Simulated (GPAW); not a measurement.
## MnPd: one coupling from two orders, and a test

Aim: get Heisenberg couplings of MnPd from the energies of collinear orders, with pencil and paper, and test them on an order left out of the fit.

Program: GPAW 26.7.0. Level of theory: LDA; plane waves with GPAW's PAW setups, scalar-relativistic. Results are calculated unless marked as measured.

**1. The structure**

The structure is cubic, space group Pm-3m (No. 221). Conventional cell: a = 3.110 Å, b = 3.110 Å, c = 3.110 Å, α = 90.00°, β = 90.00°, γ = 90.00°. Nearest to Mn lie 8 Pd at 2.69 Å. Nearest to Pd lie 8 Mn at 2.69 Å. Farther neighbours are not listed.

The cell comes from a database of computed structures and need not be the stable phase.

**2. The parallel order**

All energies count from this run.

Contents of order1.py:

```python
import json
import numpy as np
from ase import Atoms
from ase.parallel import paropen, parprint
from gpaw import GPAW

atoms = Atoms(['Mn', 'Pd'],
    cell=[[3.11012508, 0.0, 0.0],
         [0.0, 3.11012508, 0.0],
         [0.0, 0.0, 3.11012508]],
    scaled_positions=[[0.0, 0.0, 0.0],
         [0.5, 0.5, 0.5]],
    pbc=True,
    magmoms=[3.5, 0.0])
atoms.calc = GPAW(mode={'name': 'pw', 'ecut': 550},
    xc='LDA',
    kpts={'size': (10, 10, 10), 'gamma': True},
    occupations={'name': 'fermi-dirac', 'width': 0.1},
    convergence={'density': 1e-05, 'energy': 1e-05},
    maxiter=200,
    symmetry={'tolerance': 1e-4},
    txt='order1.txt')
e = atoms.get_potential_energy(force_consistent=True)
res = {'free_energy': e, 'energy_sigma0': atoms.get_potential_energy(), 'fermi_energy': atoms.calc.get_fermi_level()}
res['moments'] = atoms.get_magnetic_moments().tolist()
res['total'] = atoms.get_magnetic_moment()
parprint('site moments (muB):', np.round(res['moments'], 3))
parprint(f"total moment: {res['total']:.3f} muB")
parprint(f'free energy: {e:.6f} eV')
atoms.calc.write('order1.gpw')
n = atoms.calc.get_pseudo_density()
up, down = (atoms.calc.get_pseudo_density(spin=i) for i in (0, 1))
np.savez('grids.npz', density=n, spin=up - down)
with paropen('results.json', 'w') as f:
    json.dump(res, f)
```

Command:

```
> OMP_NUM_THREADS=1 mpirun -n 2 gpaw python order1.py > order1.log
```

Output:

```text
site moments (muB): [3.754 0.379]
total moment: 4.395 muB
free energy: -15.772087 eV

--- order1.txt ---
Input parameters:
  mode=PW(ecut=550),
  convergence={'density': 1e-05, 'energy': 1e-05},
  kpts=MonkhorstPack(size=(10, 10, 10), gamma=True),
  maxiter=200,
  occupations=Occupations(name='fermi-dirac', width=0.1),
  symmetry=Symmetry(tolerance=0.0001),
  xc=XC(name='LDA')

Diagonalizing LCAO Hamiltonian
[...]
|         11 |         5.213 |     1.000 |         6.057 |     1.000 |
[...]
|         20 |        15.977 |     0.000 |        16.667 |     0.000 |
|         21 |        22.704 |     0.000 |        23.994 |     0.000 |
|         22 |        22.704 |     0.000 |        23.994 |     0.000 |
|        ... |               |           |               |           |
|         24 |        34.207 |     0.000 |        34.689 |     0.000 |

No gap
No difference between direct/indirect transitions

[key lines of the parts left out:]
Free energy:     -15.772087
Converged in 15 steps
dipole moment: (-7.005879, -7.005879, -7.005879)  # |e|*Ang
Fermi level: 8.397
```

Run time: 38 s. Hardware: 2 MPI ranks of Arm Neoverse V1, shared host; peak memory 0.38 GiB; 77 s of CPU time.

Spin moment in the augmentation sphere by atom:

```
atom  spin moment in the augmentation sphere (μB)
 Mn1                                         3.75
 Pd2                                         0.38
```

Numbers from this step:

* magnetization: 4.395 μB
* final state: ferromagnetic

After 15 cycles the largest moment stands at 3.75 μB.

**3. The orders used for the fit**

The other orders were run with the same settings, on meshes that hold the same points. Free energies (smearing 0.1 eV, its entropy term included) are divided by the number of Mn atoms; q is in fractions of the reciprocal vectors of the first run's cell.

```csv
order,atoms,mesh,free energy (eV),eV per Mn,largest moment (μB)
F +,2,10×10×10,-15.7721,-15.7721,3.75
"AF q=(0,0,1/2) +-",4,10×10×5,-31.5984,-15.7992,3.69
```

**4. Counting neighbours**

With E = −Σ J e_i·e_j over ordered pairs of unit vectors, turning a neighbour from parallel to opposed costs 2J a Mn atom. So an order lies 2 Σ n J over the parallel one, n being the opposed neighbours in each shell.

```
shell  distance (Å)  neighbours  opposed in AF q=(0,0,1/2) +-  opposed in AF q=(0,1/2,1/2) +-
   J1          3.11           6                             2                               4
   J2          4.40          12                             8                               8
```

Only J1 is kept.

**5. Solving**

```
2 × 2 × J1 = -27.09 meV    (AF q=(0,0,1/2) +-)
J1 = -6.77 meV
```

**6. The test**

The couplings now give the orders that were left out:

```
2 × 4 × (-6.77) = -54.16 meV    (AF q=(0,1/2,1/2) +-)
```

The runs themselves:

| order | atoms | mesh | free energy (eV) | eV per Mn | largest moment (μB) | over the parallel order (meV) | foretold (meV) |
| --- | --- | --- | --- | --- | --- | --- | --- |
| AF q=(0,1/2,1/2) +- | 4 | 10×5×10 | -31.6398 | -15.8199 | 3.72 | -47.83 | -54.16 |

**7. One more shell**

The miss asks for the next shell, which takes one more order into the fit and leaves none for a test.

```
2 × 2 × J1 + 2 × 8 × J2 = -27.09 meV    (AF q=(0,0,1/2) +-)
2 × 4 × J1 + 2 × 8 × J2 = -47.83 meV    (AF q=(0,1/2,1/2) +-)
J1 = -5.18 meV
J2 = -0.40 meV
```

**8. Summary of results**

| Property | Result |
| --- | --- |
| J1 (Mn–Mn at 3.11 Å) | -6.77 meV |
| largest miss on the orders left out | 6.3 meV |
| J1 with 2 shells | -5.18 meV |
| J2 with 2 shells | -0.4 meV |

**Reading.** The model misses the order left out by 6.3 meV, 13 % of the span of the orders, so it holds only roughly. With the next shell added the couplings are J1 = -5.18 and J2 = -0.40 meV, untested. The first dropped shell that the test feels is J2 at 4.40 Å. The site moments spread by 1.7 % over the orders. In a metal couplings reach far, and the mesh was not tested. The couplings are effective ones: further shells with opposed neighbours are folded into them or show in the miss. No mean-field temperature is given: it needs a model that holds, an unfrustrated order and couplings in all three dimensions.

[Logs and program files are shortened in this print: banners, set-up blocks, solver, clock and traceback lines can be left out without a mark of their own.]

[Logs are printed without paths, hosts, clocks, repeated set-up lines and the standing remarks that a program may print on its own settings, such as how far it seeks lower states.]

[Hosts, paths, dates, database ids (printed as entryN), source tags and the programs' standing remarks are cut or masked in the printed files.]

[Where a cell is said to come from a database of computed structures, the database is the Materials Project.]
